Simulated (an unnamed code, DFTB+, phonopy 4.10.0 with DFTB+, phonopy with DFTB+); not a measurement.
# MgTl (Pm-3m): cheap methods against DFT phonons, part 3 of 3

Aim: how near do cheap force models come to DFT for the phonons of MgTl (Pm-3m)?

unnamed code; DFT PBEsol, scalar-relativistic, plane waves, PAW (first level; the others are named where they enter).

So far, highest frequency (cm⁻¹): step 7 (force constants by phonopy, DFTB+ GFN1-xTB) 192.

The database entry behind the starting cell differs from later determinations by our own check (0.1 to 0.3 % short, probably kX units), so it need not match the best structure at ambient conditions.

## (11) From forces to phonons, DFTB+ GFN1-xTB (own cell)

Level of this step: GFN1-xTB tight binding, periodic (phonopy 4.10.0 with DFTB+).

phonons.py

```python
import numpy as np
import phonopy

ph = phonopy.load('phonopy_disp.yaml', produce_fc=False, is_nac=False)
f = np.load('forces.npy')
ph.forces = f - f.mean(axis=1, keepdims=True)
ph.produce_force_constants()
ph.symmetrize_force_constants()
ph.run_mesh([3, 3, 3], is_gamma_center=True)
m = ph.get_mesh_dict()
for q, w, x in zip(m['qpoints'], m['weights'], m['frequencies']):
    print('q', np.round(q, 4), 'weight', w, 'THz', np.round(x, 3))
ph.run_mesh([15, 15, 15], is_gamma_center=True)
ph.run_thermal_properties(temperatures=[100, 300], cutoff_frequency=0.05)
for t, F, S, C in zip(*ph.thermal_properties.thermal_properties):
    print(f'T {t:.0f} K  F {F:.3f} kJ/mol  S {S:.3f} J/K/mol  Cv {C:.3f} J/K/mol')
```

Command:

```bash
$ python phonons.py
```

Output:

```text
<dir> DeprecationWarning: get_mesh_dict() is deprecated. Use the mesh property to access the Mesh result object; its qpoints, weights, frequencies, eigenvectors, and group_velocities attributes replace the dict keys.
  m = ph.get_mesh_dict()
q [0. 0. 0.] weight 1 THz [-0.    -0.    -0.     1.868  1.868  1.868]
q [0.3333 0.     0.    ] weight 6 THz [0.159 0.159 1.611 1.611 1.924 5.486]
q [0.3333 0.3333 0.    ] weight 12 THz [-0.488  0.151  0.688  1.352  2.673  4.412]
q [0.3333 0.3333 0.3333] weight 8 THz [0.735 0.768 0.768 2.784 2.784 3.128]
T 100 K  F -1.800 kJ/mol  S 68.100 J/K/mol  Cv 41.488 J/K/mol
T 300 K  F -21.037 kJ/mol  S 116.215 J/K/mol  Cv 45.042 J/K/mol
```

Worked out from the results:

| Property | Result |
| --- | --- |
| share of modes beyond 3i cm⁻¹ on the dense interpolated mesh | 0.0874 |
| lowest frequency on the path | -46.25 cm⁻¹ |
| highest optical zone-centre mode (no LO-TO term) | 62.31 cm⁻¹ |
| lowest optical zone-centre mode | 62.31 cm⁻¹ |
| lowest mode on the q mesh (acoustic ones at the zone centre apart) | -16.28 cm⁻¹ |

No LO-TO term; unit eigenvectors of the mass-weighted matrix. Modes at Γ, with each element's share of the kinetic energy:

```
mode  frequency (cm⁻¹)  symmetry  Mg %  Tl %
   1               0.0       T1u    11    89
   2               0.0       T1u    11    89
   3               0.0       T1u    11    89
   4              62.3       T1u    89    11
   5              62.3       T1u    89    11
   6              62.3       T1u    89    11
```

Frequencies (cm⁻¹) at each irreducible wavevector; negative means imaginary. Frequencies by wavevector:

```
       q (fractions)  star  mode 1  mode 2  mode 3  mode 4  mode 5  mode 6
               0 0 0     1       0       0       0   62.31   62.31   62.31
          0.3333 0 0     6    5.29    5.29   53.75   53.75   64.18     183
     0.3333 0.3333 0    12  -16.28    5.04   22.94   45.11   89.16   147.2
0.3333 0.3333 0.3333     8    24.5   25.61   25.61   92.88   92.88   104.3
```

Phonopy, no LO-TO term. Phonon branches along the path, in cm⁻¹:

```
    point  branch 1  branch 2  branch 3  branch 4  branch 5  branch 6
        Γ         0         0         0        62        62        62
  halfway        -5        -5        54        57        57       153
        X        13        13        49        49        74       208
  halfway        12        18        23        37        88       163
        M       -46       -19       -19        21       104       104
  halfway        -3        17        43        50        76       156
        Γ         0         0         0        62        62        62
  halfway        20        20        43        81        81       132
        R        37        37        37        99        99        99
  halfway       -28        22        27        75        84       136
        X        13        13        49        49        74       208
jump to R        37        37        37        99        99        99
  halfway        19        19        30        62       102       102
        M       -46       -19       -19        21       104       104
```

The phonon branches as a text plot (rows in cm⁻¹):

```
    203 |      ***                                      **
    192 |     *   *                                    *
    182 |
    171 |    *     *                                  *
    161 |
    150 |   *       *      ***                       *
    139 |            *    *   *       **            *
    129 |                            *  *
    118 |  *          *  *     *         *         *
    108 |             ***                 *      **          ****
     97 |           **   **         *     *********       ***
     86 |          *       **   *        *       ****      *
     76 | *    ****              * *   **          *******  *
     65 |***  *              **********                      *
     55 |   *****           ****                       ***
     44 |  *     ***       * ***     ****               *
     33 |           *     * *   *   *    * *********   *  *****
     23 | *       ********** **  * *   *******   ******     *****
     12 |*    ******        *  **   ***           *    ***
      2 |**  *        *    *     ***
     -9 |  **         * * * *****                             *
    -20 |           *  *** *                       *  *        **
    -30 |            *    *                         **
    -41 |             ****                                     **
         Γ      X      M          Γ            R        X|R     M
```

The phonon density of states has structure finer than the step of the table below, so its rows give means over 10 cm⁻¹, whole bins alone (the curve runs from -54.8 to 223 cm⁻¹). Peaks (cm⁻¹: height): Mg -25.1: 0.0138, 57.1: 0.0348, 79.8: 0.031, 90.3: 0.0322, 99.1: 0.0309, 146.3: 0.0227, 165.5: 0.0149; Tl -11.1: 0.0167, 16.9: 0.0987.

Phonopy on the run's constants, 13x13x13 mesh, Gaussian sigma 2.0 cm-1. The phonon density of states by wavenumber; means over each step; values in 1/cm⁻¹/cell:

```
wavenumber (cm⁻¹)       Mg       Tl
              -40  0.00309   1.6e-4
              -30  0.00721  0.00307
              -20  0.00661  0.00573
              -10  0.00718   0.0152
                0  0.00147  0.00843
               10  0.00744   0.0526
               20  0.00771   0.0895
               30  0.00799   0.0418
               40   0.0115   0.0207
               50   0.0199   0.0227
               60   0.0311  0.00916
               70   0.0237   0.0116
               80   0.0253  0.00885
               90   0.0244  0.00423
              100   0.0245  0.00318
              110   0.0104  0.00107
              120   0.0107   7.3e-4
              130  0.00860   3.9e-4
              140   0.0134   4.2e-4
              150   0.0159   2.8e-4
              160   0.0107   1.5e-4
              170  0.00915   7.7e-5
              180  0.00482   2.5e-5
              190  0.00441   1.3e-5
              200  0.00230   1.0e-7
              210   3.5e-4        0
```

The thermal lines of the log leave the imaginary modes out and are not taken as results.

The top of the spectrum, reached at another wavevector, goes from 173 cm⁻¹ in the first level to 208 cm⁻¹, in a cell 84.9 % larger. An imaginary mode of 16i cm⁻¹ appears.

## (12) Side by side: unnamed-code PBEsol and DFTB+ GFN1-xTB (own cell)

Modes are paired by rank here, not by symmetry.

Numbers from this step:

* root-mean-square difference: 57.15 cm⁻¹
* largest difference: 91.02 cm⁻¹
* root-mean-square difference on the path: 55.6 cm⁻¹
* largest difference on the path: 117.9 cm⁻¹

The 12 of 21 modes that differ most. Frequencies side by side:

```
q (reciprocal lattice)  mode  unnamed PBEsol (cm⁻¹)  DFTB+ GFN1-xTB (own cell) (cm⁻¹)
                 0 0 0     4                 148.9                             62.31
                 0 0 0     5                 148.9                             62.31
                 0 0 0     6                 148.9                             62.31
            0 0 0.3333     4                 134.8                             53.75
            0 0 0.3333     5                 134.8                             64.18
       0 0.3333 0.3333     1                 25.43                            -16.28
       0 0.3333 0.3333     2                 48.87                              5.04
       0 0.3333 0.3333     4                 136.1                             45.11
       0 0.3333 0.3333     5                 157.9                             89.16
  0.3333 0.3333 0.3333     4                 153.4                             92.88
  0.3333 0.3333 0.3333     5                 153.4                             92.88
  0.3333 0.3333 0.3333     6                 166.9                             104.3
```

Lines: unnamed-code PBEsol. Phonon branches along the path, in cm⁻¹:

```
  point  branch 1  branch 2  branch 3  branch 4  branch 5  branch 6
      Γ         0         0         0       149       149       149
halfway        29        29        53       140       140       157
      X        46        46        75       129       129       165
halfway        40        50        52       134       154       169
      M        32        32        55       139       173       173
halfway        17        40        64       137       147       163
      Γ         0         0         0       149       149       149
halfway        39        39        56       153       153       156
      R        74        74        74       155       155       155
halfway        41        50        61       139       162       168
      X        46        46        75       129       129       165
      R        74        74        74       155       155       155
halfway        52        52        65       147       166       166
      M        32        32        55       139       173       173
```

The same for DFTB+ GFN1-xTB (own cell):

```
point  branch 1  branch 2  branch 3  branch 4  branch 5  branch 6
    Γ         0         0         0        62        62        62
    X        13        13        49        49        74       208
    M       -46       -19       -19        21       104       104
    Γ         0         0         0        62        62        62
    R        37        37        37        99        99        99
    X        13        13        49        49        74       208
    R        37        37        37        99        99        99
    M       -46       -19       -19        21       104       104
```

The first set of phonon branches as a text plot (rows in cm⁻¹):

```
    203 |
    192 |
    182 |
    171 |         **********              **       *****      ***
    161 |   ******  **    *****         **  *** ******  ******
    150 |***       *        *  ********************   *   ****
    139 |  ***    * ************    ***            *** *      ***
    129 |     ******                                  ****
    118 |
    108 |
     97 |
     86 |
     76 |      ***                           ****       ****
     65 |     *   *         **         *   **** *****  *   ****
     55 |   **     *********  *      ** ****     ******     ** **
     44 |     ********   ****  *        **         *******    *
     33 |  ***      *******  *  *   *  *                       **
     23 | **               ** **   *  *
     12 |**                  ** **  **
      2 |*                     *****
     -9 |
    -20 |
    -30 |
    -41 |
         Γ      X      M          Γ            R         R      M
```

Differences on the mesh leave out the acoustic modes at Γ and count each listed wavevector once.

The largest difference on the solved modes is 91.0 cm⁻¹, 53 % of the first level's highest frequency, between 136 and 45 cm⁻¹ as paired by rank.

## (13) Forces on displaced supercells: too few charge iterations

One setting is spoiled on purpose, to see what the program and the frequencies make of it.

forces.py

```python
import os
import numpy as np
from ase.io import read, write
from ase.units import Rydberg
from ase.calculators.dftb import Dftb
from glob import glob

def calculator(label):
    return Dftb(label=label, directory=label, kpts={'size': (4, 4, 4), 'gamma': True}, Hamiltonian_='xTB', Hamiltonian_Method='GFN1-xTB', Hamiltonian_SCCTolerance=1e-8, Hamiltonian_MaxSCCIterations=5, Hamiltonian_Filling='Fermi { Temperature [K] = 1160 }', Hamiltonian_Mixer='Broyden { MixingParameter = 0.1 }')

forces = []
for name in sorted(glob('POSCAR-*')):
    atoms = read(name, format='vasp')
    atoms.calc = calculator(name.replace('POSCAR', 'disp'))
    forces.append(atoms.get_forces())
    print(name, 'energy', round(atoms.get_potential_energy(), 6), 'eV  largest force', round(float(abs(forces[-1]).max()), 5), 'eV/A', flush=True)
np.save('forces.npy', np.array(forces))
```

POSCAR

```
Mg Tl
 1.0000000000000000
     3.6224806185724314   -0.0000000000000000    0.0000000000000000
    -0.0000000000000000    3.6224806185724314    0.0000000000000000
     0.0000000000000000    0.0000000000000000    3.6224806185724314
 Mg  Tl 
   1   1
Direct
 -0.0000000000000000  0.0000000000000000 -0.0000000000000000
  0.5000000000000000  0.5000000000000000  0.5000000000000000
```

displace.py

```python
import phonopy
from phonopy.interface.calculator import read_crystal_structure, write_supercells_with_displacements
cell, info = read_crystal_structure('POSCAR', interface_mode='vasp')
ph = phonopy.Phonopy(cell, supercell_matrix=[3, 3, 3], primitive_matrix='P')
ph.generate_displacements(distance=0.02)
write_supercells_with_displacements('vasp', ph.supercell, ph.supercells_with_displacements)
ph.save('phonopy_disp.yaml')
print(len(ph.supercells_with_displacements), 'displaced supercells of', len(ph.supercell), 'atoms')
```

Command:

```bash
$ python displace.py
$ OMP_NUM_THREADS=2 python forces.py
```

Output:

```text
Note: The following floating-point exceptions are signalling: IEEE_INVALID_FLAG IEEE_DIVIDE_BY_ZERO IEEE_OVERFLOW_FLAG IEEE_UNDERFLOW_FLAG IEEE_DENORMAL
ERROR STOP
ase.calculators.calculator.CalculationFailed: Calculator "dftb" failed with command "dftb+ > disp-001.out" failed in <dir> with error code 1
```

The run ended with an error: “ase.calculators.calculator.CalculationFailed”.

The fault: too few charge iterations.

## (14) All levels side by side

Results are set side by side.

No LO-TO term in any row. Ladder, by row:

```
                    level  volume (Å³/atom)  highest (cm⁻¹)  mean of the real modes (cm⁻¹)  deepest imaginary point, path included (cm⁻¹; 0: none)  zero-point energy (eV/cell)  CPU time (s)
           unnamed PBEsol             23.77           172.8                           99.4                                                       0                      0.03693         305.2
           DFTB+ GFN1-xTB             23.77             192                          114.8                                                   -54.8                            –             –
DFTB+ GFN1-xTB (own cell)             43.95           208.4                           62.2                                                   -46.2                            –             –
```

The highest mode spans 172.8 to 208.4 cm⁻¹ over the rows.

## (15) What came out

| Property | Result |
| --- | --- |
| space group after relaxation | Pm-3m |
| volume per atom | 23.8 Å³ |
| highest optical zone-centre mode (no LO-TO term) (first level) | 148.9 cm⁻¹ |
| lowest mode on the q mesh (acoustic ones at the zone centre apart) (first level) | 25.4 cm⁻¹ |
| zero-point energy per atom (first level) | 18.5 meV |
| heat capacity at 300 K (first level) | 24.3 J/(mol atoms K) |
| highest frequency, unnamed-code PBEsol | 172.8 cm⁻¹ |
| highest frequency, DFTB+ GFN1-xTB | 192 cm⁻¹ |
| highest frequency, DFTB+ GFN1-xTB (own cell) | 208.4 cm⁻¹ |

In words: In the first level's cell, DFTB+ GFN1-xTB misses unnamed-code PBEsol by 20 % of its highest frequency (root mean square). Each in its own relaxed cell, DFTB+ GFN1-xTB misses unnamed-code PBEsol by 33 % of its highest frequency (root mean square). With unnamed-code PBEsol, MgTl is stable on the wavevectors solved, and its spectrum reaches 173 cm⁻¹. Imaginary modes count as negative numbers here; near zero a small change of the force constants moves a frequency far, so these shares overstate differences in soft modes and another measure could rank the levels otherwise. Where modes are paired by rank, a crossing of modes can hide larger changes than these shares show. Run on this crystal but set aside and not shown: DFTB+ GFN2-xTB (far from the first level; it missed the first level by 190 % in the root mean square). On stability, DFTB+ GFN1-xTB and DFTB+ GFN1-xTB (own cell) disagree with the reference. Fitted and semiempirical models are trusted only near the systems that they were fitted to. These are harmonic frequencies at zero temperature: anharmonic shifts and linewidths and thermal expansion are left out. Spin-orbit coupling is left out, which can matter for the heavy elements here. In a metal the frequencies hang on the k mesh and the smearing, most of all near Kohn anomalies.

[Host names and launcher messages were left out of these logs when they were recorded.]

[Logs are printed without paths, hosts, clocks, repeated set-up lines and the standing remarks that a program may print on its own settings, such as how far it seeks lower states.]

[Hosts, paths, dates, database ids (printed as entryN), source tags and the programs' standing remarks are cut or masked in the printed files.]
